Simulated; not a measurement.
# Polarisability and absorbance of two-dimensional InS (model structure)

A sheet has no bulk dielectric constant, so the results for InS (model structure) are given per area. The structure is a model built here, which may or may not match a known phase.

Program: an electronic-structure code. Level of theory: DFT, PBE, plane-wave PAW, default files, scalar-relativistic, independent-particle optical response without local fields. Results are calculated unless marked as measured.

## (1) The starting structure

The cell holds 4 atoms: 2 In and 2 S. Cell: a = 3.869 Å, b = 6.702 Å, c = 33.837 Å, α = 90.0°, β = 90.0°, γ = 30.0°. All Ga replaced by In in a single layer of GaS. Vacuum lies along c. The height across the vacuum is the one that the program set for its solve, not the one typed.

As a file:

```cif
data_structure
_symmetry_space_group_name_H-M 'P 1'
_symmetry_Int_Tables_number 1
_cell_length_a 3.8693
_cell_length_b 6.7018
_cell_length_c 33.8374
_cell_angle_alpha 90.000
_cell_angle_beta 90.000
_cell_angle_gamma 30.000
_cell_volume 438.72
loop_
_atom_site_label
_atom_site_type_symbol
_atom_site_fract_x
_atom_site_fract_y
_atom_site_fract_z
_atom_site_occupancy
In1 In 0.00000 0.00000 0.34469 1
In2 In 0.00000 0.00000 0.26558 1
S3 S 0.00000 0.66667 0.37929 1
S4 S 0.00000 0.66667 0.23098 1
```

## (2) Relaxation

Spectra hang on bond lengths, so the cell is first brought to its minimum.

This step: DFT, PBE, plane-wave PAW, default files, scalar-relativistic, relaxation.

File input.yaml:

```yaml
crystal:
  lattice:
    - [3.86927313, 0.0, 0.0]
    - [5.80390969, 3.35088882, 0.0]
    - [0.0, 0.0, 20.65]
  atoms:
    - { symbol: In, position: [0.0, 0.0, 0.56480998] }
    - { symbol: In, position: [0.0, 0.0, 0.43519002] }
    - { symbol: S, position: [0.0, 0.66666667, 0.6215187] }
    - { symbol: S, position: [0.0, 0.66666667, 0.3784813] }
  periodic: [true, true, false]
kpoints:
  mp_grid: { grid: [13, 13, 1] }
scf:
  occupations: { method: fermi_dirac, width: 0.05 }
hamiltonian:
  xc: pbe
  pseudopotentials: { kind: paw }
output:
  forces: true
  stress: true
relax:
  f_tol: 0.02
  max_steps: 50
  cell: {}
```

Command:

```bash
dft run input.yaml --threads 4 --pin off --max-ram 8192MiB --backend cpu --events-out ev --progress --plain --runs-dir out
```

Numbers of over 12 decimals in the logs are rounded to 6 here.

Output:

```text
Warning: crystal.periodic: the lattice vector that does not repeat stood 0.000° off the slab's normal, 20.650 Å along it as the deck builds it. The run solves the slab on a vector along the normal, 33.837 Å long, with every atom where it was (on the deck's vector they left 15.63 Å outside them, and the widest stretch free of ions among them is 2.68 Å). A fractional position that the run reports is one of the run's ce [...]
crystal.periodic: the lattice vector that does not repeat stood 0.000° off the slab's normal, 20.650 Å along it as the deck builds it. The run solves the slab on a vector along the normal, 33.837 Å long, with every atom where it was (on the deck's vector they left 15.63 Å outside them, and the widest stretch free of ions among them is 2.68 Å). A fractional position that the run reports is one of the run's cell, which [...]
Engine: dft, x86_64-unknown-linux-gnu
Pseudopotentials: kind: paw
Pseudopotential: In, paw, valence charge 13, recommended cutoff 420 eV (normal), In.paw
Pseudopotential: S, paw, valence charge 6, recommended cutoff 420 eV (normal), S.paw
Functional definition: PBE
  parameter kappa = 0.804
  parameter beta = 0.066725
  exchange = pbe_x(kappa = kappa, mu = beta*pi^2/3)
  correlation = pbe_c(beta = beta)
Crystal: 4 atoms, lattice volume = 438.720 Å³
Basis set: ecut = 420 eV, 8657 PW (Γ), exchange–correlation on 54×90×480 points (8 copies of the dense FFT grid, shifted against one another)
Bands: 23, of which v1, the nominal top of the filled ones, is band 19 counted from 1 (18 counted from 0)
Symmetry: 12 space group operations
Space group: P-6m2 (ITA 187), of the structure as read, at distance tolerance 7.6e-5 Å
k-points: 21 of 169 (time reversal used)
Non-local potential: In, projectors of the file, l = 0: 2, l = 1: 2, l = 2: 2, l = 3: 2
Non-local potential: S, projectors of the file, l = 0: 2, l = 1: 2, l = 2: 2
PAW form: soft (Blöchl's): semilocal exchange-correlation on the pseudo side does not see the compensation charge
PAW one-centre angular grid: In, 590 points (default); XC on 64 Gauss nodes
PAW one-centre angular grid: S, 110 points (default); XC on 64 Gauss nodes
Initial density: superposition of atomic densities (neutral atoms: chi_scale 0, normalization atom), corrected by the library's trained network
Initial wavefunctions: pseudopotential atomic-orbital guess
Functional: x = pbe(κ = 0.804, μ = 0.219515), c = pbe(β = 0.066725)
SCF iter   1: F=—  HF=-13001.860987 eV  |F-HF|=—  |Δ(HF+E_count)|=         —  Δρ=9.66e-4  dr2=6.36e-3  ethr=1.77e-3  ⟨swp⟩=12.0  Hψ=3569  notcnv=0
preconditioner: auto → Resta (q_TF=auto, 1.815 Å⁻¹)  ε∞=1.7  [insulator: Δε(μ)=1.897 eV  Ē_g=13.481 eV  σ=0.050 eV  W_gap=1.00  n_scr=18 (ndim 8)  ℏωp=10.9 eV  f_vac=0.743  D(μ)=0.00/eV (n_scr^D=0)  ε∞_Penn≈1.7  vacuum switching on, ρ_ref=1.3e-2 e/Å³]
SCF iter   2: F=—  HF=-13001.860930 eV  |F-HF|=—  |Δ(HF+E_count)|=   5.72e-5  Δρ=3.01e-4  dr2=8.74e-4  ethr=1.67e-5  ⟨swp⟩=3.6  Hψ=1484  notcnv=0
SCF iter   3: F=—  HF=-13001.861244 eV  |F-HF|=—  |Δ(HF+E_count)|=   3.14e-4  Δρ=1.92e-4  dr2=3.11e-4  ethr=2.30e-6  ⟨swp⟩=3.1  Hψ=971  notcnv=0
SCF iter   4: F=—  HF=-13001.861422 eV  |F-HF|=—  |Δ(HF+E_count)|=   1.78e-4  Δρ=7.08e-5  dr2=2.51e-5  ethr=8.19e-7  ⟨swp⟩=3.5  Hψ=961  notcnv=0
SCF iter   5: F=—  HF=-13001.861695 eV  |F-HF|=—  |Δ(HF+E_count)|=   2.73e-4  Δρ=1.65e-5  dr2=1.03e-6  ethr=6.60e-8  ⟨swp⟩=3.0  Hψ=794  notcnv=0
SCF iter   6: F=-13001.861698 eV  HF=-13001.861698 eV  |F-HF|=1.98e-7  |Δ(HF+E_count)|=   3.23e-6  Δρ=4.38e-6  dr2=8.07e-8  ethr=2.63e-10  ⟨swp⟩=5.0  Hψ=3078  notcnv=0
SCF 1 converged in 6 iterations: F = -13001.861698 eV  dr2 = 8.07e-8
  greatest PAW one-centre occupation: 0.982 electrons in one spin orbital (limit 2), on the In atom at site 0 (counted from 0), in its partial waves of l = 2
relax step   1: F+E_penalty+E_count = -13001.86169801 eV  Δ(F+E_penalty+E_count) = +0.000e0 eV  max|allowed force component| = 6.285e-1 eV/Å  Δτ_max = 0.0000 Å  P = +1.736 N/m  Ω = 438.720 Å³  fix = [c, alpha, beta]  reactions: c +0.000 N/m  (6 SCF iters, dr2 threshold 1.00e-7 eV, accepted)
Crystal: 4 atoms, lattice volume = 445.692 Å³
Basis set: ecut = 420 eV, 8801 PW (Γ), exchange–correlation on 54×90×480 points (8 copies of the dense FFT grid, shifted against one another)
Initial density: handed on by an earlier stage of this run
Initial wavefunctions: those handed on with the density
iter 1 solved again at ethr=2.81e-4 eV; its pass at ethr=3.10e-3 eV (dr2=1.07e-1 eV) is discarded
SCF iter   1: F=—  HF=-13001.890820 eV  |F-HF|=—  |Δ(HF+E_count)|=         —  Δρ=5.89e-3  dr2=1.06e-1  ethr=2.81e-4  ⟨swp⟩=2.1  Hψ=4386  notcnv=0
preconditioner: auto → Resta (q_TF=auto, 1.810 Å⁻¹)  ε∞=1.7  [insulator: Δε(μ)=1.636 eV  Ē_g=13.243 eV  σ=0.050 eV  W_gap=1.00  n_scr=18 (ndim 8)  ℏωp=10.8 eV  f_vac=0.730  D(μ)=0.00/eV (n_scr^D=0)  ε∞_Penn≈1.7  vacuum switching on, ρ_ref=1.3e-2 e/Å³]
SCF iter   2: F=—  HF=-13001.877169 eV  |F-HF|=—  |Δ(HF+E_count)|=   1.37e-2  Δρ=2.47e-3  dr2=3.11e-2  ethr=2.80e-4  ⟨swp⟩=3.1  Hψ=1028  notcnv=0
SCF iter   3: F=—  HF=-13001.875755 eV  |F-HF|=—  |Δ(HF+E_count)|=   1.41e-3  Δρ=1.57e-3  dr2=1.31e-2  ethr=8.17e-5  ⟨swp⟩=3.0  Hψ=1069  notcnv=0
SCF iter   4: F=—  HF=-13001.874892 eV  |F-HF|=—  |Δ(HF+E_count)|=   8.63e-4  Δρ=2.67e-4  dr2=2.52e-4  ethr=3.45e-5  ⟨swp⟩=2.3  Hψ=713  notcnv=0
SCF iter   5: F=—  HF=-13001.875234 eV  |F-HF|=—  |Δ(HF+E_count)|=   3.42e-4  Δρ=1.15e-4  dr2=4.38e-5  ethr=6.64e-7  ⟨swp⟩=3.1  Hψ=1161  notcnv=0
SCF iter   6: F=—  HF=-13001.875247 eV  |F-HF|=—  |Δ(HF+E_count)|=   1.28e-5  Δρ=3.43e-5  dr2=7.48e-6  ethr=1.15e-7  ⟨swp⟩=2.3  Hψ=973  notcnv=0
SCF iter   7: F=—  HF=-13001.875246 eV  |F-HF|=—  |Δ(HF+E_count)|=   5.17e-7  Δρ=1.32e-5  dr2=6.52e-7  ethr=1.97e-8  ⟨swp⟩=2.6  Hψ=947  notcnv=0
SCF iter   8: F=-13001.875246 eV  HF=-13001.875246 eV  |F-HF|=1.55e-8  |Δ(HF+E_count)|=   2.24e-7  Δρ=2.62e-6  dr2=4.28e-8  ethr=1.05e-9  ⟨swp⟩=6.4  Hψ=2292  notcnv=0
SCF 2 converged in 8 iterations: F = -13001.875246 eV  dr2 = 4.28e-8
relax step   2: F+E_penalty+E_count = -13001.87524605 eV  Δ(F+E_penalty+E_count) = -1.355e-2 eV  max|allowed force component| = 5.579e-1 eV/Å  Δτ_max = 0.1949 Å  P = +0.309 N/m  Ω = 445.692 Å³  energy of the carried Pulay correction = -3.391e-4 eV  fix = [c, alpha, beta]  reactions: c +0.000 N/m  (8 SCF iters, dr2 threshold 4.00e-7 eV, accepted)
Crystal: 4 atoms, lattice volume = 447.870 Å³
Basis set: ecut = 420 eV, 8873 PW (Γ), exchange–correlation on 54×90×480 points (8 copies of the dense FFT grid, shifted against one another)
iter 1 solved again at ethr=4.36e-5 eV; its pass at ethr=3.10e-3 eV (dr2=1.66e-2 eV) is discarded
SCF iter   1: F=—  HF=-13001.940415 eV  |F-HF|=—  |Δ(HF+E_count)|=         —  Δρ=2.39e-3  dr2=1.70e-2  ethr=4.36e-5  ⟨swp⟩=3.1  Hψ=4046  notcnv=0
preconditioner: auto → Resta (q_TF=auto, 1.809 Å⁻¹)  ε∞=1.7  [insulator: Δε(μ)=1.669 eV  Ē_g=13.264 eV  σ=0.050 eV  W_gap=1.00  n_scr=18 (ndim 8)  ℏωp=10.8 eV  f_vac=0.738  D(μ)=0.00/eV (n_scr^D=0)  ε∞_Penn≈1.7  vacuum switching on, ρ_ref=1.3e-2 e/Å³]
SCF iter   2: F=—  HF=-13001.938372 eV  |F-HF|=—  |Δ(HF+E_count)|=   2.04e-3  Δρ=1.05e-3  dr2=4.80e-3  ethr=4.36e-5  ⟨swp⟩=2.0  Hψ=934  notcnv=0
SCF iter   3: F=—  HF=-13001.938145 eV  |F-HF|=—  |Δ(HF+E_count)|=   2.27e-4  Δρ=6.25e-4  dr2=2.11e-3  ethr=1.26e-5  ⟨swp⟩=3.2  Hψ=918  notcnv=0
SCF iter   4: F=—  HF=-13001.937966 eV  |F-HF|=—  |Δ(HF+E_count)|=   1.79e-4  Δρ=8.34e-5  dr2=3.42e-5  ethr=5.55e-6  ⟨swp⟩=2.7  Hψ=755  notcnv=0
SCF iter   5: F=—  HF=-13001.938096 eV  |F-HF|=—  |Δ(HF+E_count)|=   1.29e-4  Δρ=3.59e-5  dr2=4.24e-6  ethr=9.00e-8  ⟨swp⟩=3.2  Hψ=1079  notcnv=0
SCF iter   6: F=—  HF=-13001.938098 eV  |F-HF|=—  |Δ(HF+E_count)|=   2.19e-6  Δρ=1.18e-5  dr2=5.74e-7  ethr=1.12e-8  ⟨swp⟩=2.6  Hψ=969  notcnv=0
SCF iter   7: F=-13001.938098 eV  HF=-13001.938098 eV  |F-HF|=1.16e-8  |Δ(HF+E_count)|=   2.27e-7  Δρ=3.28e-6  dr2=4.31e-8  ethr=1.05e-9  ⟨swp⟩=6.1  Hψ=2280  notcnv=0
SCF 3 converged in 7 iterations: F = -13001.938098 eV  dr2 = 4.31e-8
  greatest PAW one-centre occupation: 0.982 electrons in one spin orbital (limit 2), on the In atom at site 1 (counted from 0), in its partial waves of l = 2
relax step   3: F+E_penalty+E_count = -13001.93809772 eV  Δ(F+E_penalty+E_count) = -6.285e-2 eV  max|allowed force component| = 2.137e-1 eV/Å  Δτ_max = 0.0844 Å  P = +0.279 N/m  Ω = 447.870 Å³  energy of the carried Pulay correction = -4.439e-4 eV  fix = [c, alpha, beta]  reactions: c +0.000 N/m  (7 SCF iters, dr2 threshold 4.00e-7 eV, accepted)
[...]
relax step   4: F+E_penalty+E_count = -13001.94368089 eV  Δ(F+E_penalty+E_count) = -5.583e-3 eV  max|allowed force component| = 3.221e-2 eV/Å  Δτ_max = 0.0245 Å  P = -0.144 N/m  Ω = 451.606 Å³  energy of the carried Pulay correction = -6.226e-4 eV  fix = [c, alpha, beta]  reactions: c -0.000 N/m  (5 SCF iters, dr2 threshold 4.00e-7 eV, accepted)
[...]
relax step   5: F+E_penalty+E_count = -13001.94381224 eV  Δ(F+E_penalty+E_count) = -1.314e-4 eV  max|allowed force component| = 3.715e-2 eV/Å  Δτ_max = 0.0110 Å  P = +0.026 N/m  Ω = 451.503 Å³  energy of the carried Pulay correction = -6.177e-4 eV  fix = [c, alpha, beta]  reactions: c +0.000 N/m  (6 SCF iters, dr2 threshold 6.48e-8 eV, accepted)
[...]
relax step   6: F+E_penalty+E_count = -13001.94399734 eV  Δ(F+E_penalty+E_count) = -1.851e-4 eV  max|allowed force component| = 2.209e-3 eV/Å  Δτ_max = 0.0045 Å  P = -0.016 N/m  Ω = 451.067 Å³  energy of the carried Pulay correction = -5.969e-4 eV  fix = [c, alpha, beta]  reactions: c -0.000 N/m  (5 SCF iters, dr2 threshold 8.63e-8 eV, accepted)
Basis set: ecut = 420 eV, 8945 PW (Γ), exchange–correlation on 54×96×480 points (8 copies of the dense FFT grid, shifted against one another)
Initial wavefunctions: pseudopotential atomic-orbital guess (no wavefunctions were taken with the density)
iter 1 solved again at ethr=1.90e-7 eV; its pass at ethr=3.10e-3 eV (dr2=7.22e-5 eV) is discarded
SCF iter   1: F=—  HF=-13001.944431 eV  |F-HF|=—  |Δ(HF+E_count)|=         —  Δρ=2.12e-5  dr2=3.90e-7  ethr=1.90e-7  ⟨swp⟩=5.1  Hψ=5730  notcnv=0
preconditioner: auto → Resta (q_TF=auto, 1.806 Å⁻¹)  ε∞=1.7  [insulator: Δε(μ)=1.648 eV  Ē_g=13.284 eV  σ=0.050 eV  W_gap=1.00  n_scr=18 (ndim 8)  ℏωp=10.8 eV  f_vac=0.739  D(μ)=0.00/eV (n_scr^D=0)  ε∞_Penn≈1.7  vacuum switching on, ρ_ref=1.3e-2 e/Å³]
SCF iter   2: F=—  HF=-13001.944560 eV  |F-HF|=—  |Δ(HF+E_count)|=   1.29e-4  Δρ=9.47e-6  dr2=9.28e-8  ethr=1.03e-9  ⟨swp⟩=3.3  Hψ=1232  notcnv=0
SCF iter   3: F=—  HF=-13001.944569 eV  |F-HF|=—  |Δ(HF+E_count)|=   8.81e-6  Δρ=3.36e-6  dr2=5.56e-8  ethr=2.44e-10  ⟨swp⟩=3.2  Hψ=1023  notcnv=0
SCF iter   4: F=—  HF=-13001.944570 eV  |F-HF|=—  |Δ(HF+E_count)|=   1.54e-6  Δρ=1.13e-6  dr2=9.07e-9  ethr=1.46e-10  ⟨swp⟩=3.4  Hψ=956  notcnv=0
SCF iter   5: F=—  HF=-13001.944571 eV  |F-HF|=—  |Δ(HF+E_count)|=   3.57e-7  Δρ=2.43e-7  dr2=1.90e-10  ethr=2.39e-11  ⟨swp⟩=3.0  Hψ=960  notcnv=0
SCF iter   6: F=-13001.944571 eV  HF=-13001.944571 eV  |F-HF|=8.99e-10  |Δ(HF+E_count)|=   2.95e-8  Δρ=6.01e-8  dr2=1.09e-11  ethr=1.00e-12  ⟨swp⟩=7.7  Hψ=3710  notcnv=0
SCF 7 converged in 6 iterations: F = -13001.944571 eV  dr2 = 1.09e-11
relax step   7: F+E_penalty+E_count = -13001.94457086 eV  Δ(F+E_penalty+E_count) = -5.735e-4 eV  max|allowed force component| = 2.052e-3 eV/Å  Δτ_max = 0.0000 Å  P = -0.019 N/m  Ω = 451.067 Å³  fix = [c, alpha, beta]  reactions: c -0.000 N/m  stress off target by 1.86e-2 N/m on what of the cell is left free  SCF on the basis re-selected at this cell (its energy is not comparable with the rows above)  (6 SCF iters)
basis re-selected at this cell: Δ(F+E_penalty+E_count) = -5.735e-4 eV, ΔP = -0.002 N/m vs the last step (what re-selecting the basis moved, of the pressure what is left beyond the Pulay correction that the steps carried, after the strain that the cell walked since its last selection, with what the two solves' SCF thresholds leave and, on support functions, any second-order correction that the steps lacked; it is no measure of the basis error at this ecutwfc). The dense FFT grid was sized anew with the basis: this SCF ran on 27×48×240 points, the steps before it on 27×45×240, so part of this shift can come from that change (see relax.cell in the input reference). [rest of the remark cut]
SCF converged after 6 iterations
Free energy (F): -13001.944571 eV
Harris-Foulkes:  -13001.944571 eV  (|F-HF|=8.99e-10)
Internal energy: -13001.944571 eV  (E = F + TS)
E sigma→0 (E₀):  -13001.944571 eV
Fermi energy:    -5.437617 eV
--- Per-component energies (eV) ---
  E_band       = -595.549020
  E_kinetic    = 696.782273
  E_local      = -63916.911906  (includes V_loc(G=0)·N_el)
  E_nonlocal   = 792.242825
  E_hartree    = 31410.961952
  E_xc         = -622.925937
  E_vxc        = -370.921683  (∫ρ·V_xc dr)
  E_paw        = -9511.776264  (= ΣΔE_a)
  E_vpaw       = -618.664273  (= ΣTr[D̂ρ^β])
  E_aug_tail   = 0.000055  (compensation charges beyond the density's cutoff)
  E_ewald      = 28149.682431
  E_smearing   = -0.000000  (= −TS)
  E_closure    = -0.000000  (closes the sum)
  Σ components = -13001.944571   (vs F -13001.944571, Δ=0.00e0)
--- Forces (eV/Å), atoms counted from 1 ---
  atom   1  In    -0.00000000    -0.00000000    -0.00205162
  atom   2  In    -0.00000000    -0.00000000     0.00205162
  atom   3  S      0.00000000     0.00000000     0.00042008
  atom   4  S      0.00000000     0.00000000    -0.00042008
  max |Σ_I F_I| component: 5.55e-17 eV/Å
--- 2D stress c σ (N/m, compression-positive) ---
       -0.018636      -0.000000       0.000000
       -0.000000      -0.018636       0.000000
        0.000000       0.000000       0.000000
  P = ½ c Tr σ = -0.0186 N/m
--- Relaxed structure (6 steps of the walk, 6 accepted, 1 SCFs on fresh bases) ---
  F+E_penalty+E_count = -13001.94457086 eV   max|allowed force component| = 2.052e-3 eV/Å   (the final SCF, on the basis selected at the relaxed cell)
  cell:  # Å, volume = 451.0671 Å³
    - [3.923345, 2.9270918767361428e-9, 0.0]
    - [5.885017, 3.397716, 0.0]
    - [0.0, 0.0, 33.83744462]
  atoms:
    - { symbol: In, position: [0.0, -3.70074342231036e-17, 0.346913] }
    - { symbol: In, position: [0.0, -3.70074342231036e-17, 0.263358] }
    - { symbol: S, position: [-4.440892098500626e-16, 0.666667, 0.381642] }
    - { symbol: S, position: [-4.440892098500626e-16, 0.666667, 0.228629] }
```

It took 23 s on 4 threads of Intel Xeon 6975P-C (Granite Rapids), shared host; peak memory 0.84 GiB.

With the open boundary the program solves in a cell lengthened to 33.8 Å along the normal; volumes below are of that cell.

The steps of the relaxation:

| step | energy less that of the first step (eV) | largest force component (eV/Å) | volume (Å³) |
| --- | --- | --- | --- |
| 1 | 0.0000 | 0.6285 | 438.72 |
| 2 | -0.0135 | 0.5579 | 445.69 |
| 3 | -0.0764 | 0.2137 | 447.87 |
| 4 | -0.0820 | 0.0322 | 451.61 |
| 5 | -0.0821 | 0.0372 | 451.50 |
| 6 | -0.0823 | 0.0022 | 451.07 |
| 7* | -0.0829 | 0.0021 | 451.07 |

Relaxation steps marked * repeat the geometry before them on a plane-wave basis chosen anew for their cell, so energy and pressure can jump there.

The run keeps the 12 symmetry operations that it works with, so distortions that break them were not tested.

```csv
cell as run,before,after,change
a (Å),3.869,3.923,+1.4 %
b (Å),6.702,6.795,+1.4 %
```

The atoms that moved most (Å, along periodic axes as changes of fractional coordinates times the final cell, across vacuum about the mean position):

```csv
atom,dx,dy,dz,length
S4,0.000,0.000,-0.079,0.079
S3,0.000,0.000,0.079,0.079
In1,0.000,0.000,0.075,0.075
In2,0.000,0.000,-0.075,0.075
```

The relaxed structure:

```xyz
4
Lattice="3.9233 0.0000 0.0000 5.8850 3.3977 0.0000 0.0000 0.0000 33.8374" Properties=species:S:1:pos:R:3
In    0.0000    0.0000   11.7386
In    0.0000    0.0000    8.9114
S     3.9233    2.2651   12.9138
S     3.9233    2.2651    7.7362
```

The relaxation ends with a largest force component of 0.0021 eV/Å.

[end of part 1 of 2]

[Logs are printed without paths, hosts, clocks, repeated set-up lines and the standing remarks that a program may print on its own settings, such as how far it seeks lower states.]

[Hosts, paths, dates, database ids (printed as entryN), source tags and the programs' standing remarks are cut or masked in the printed files.]
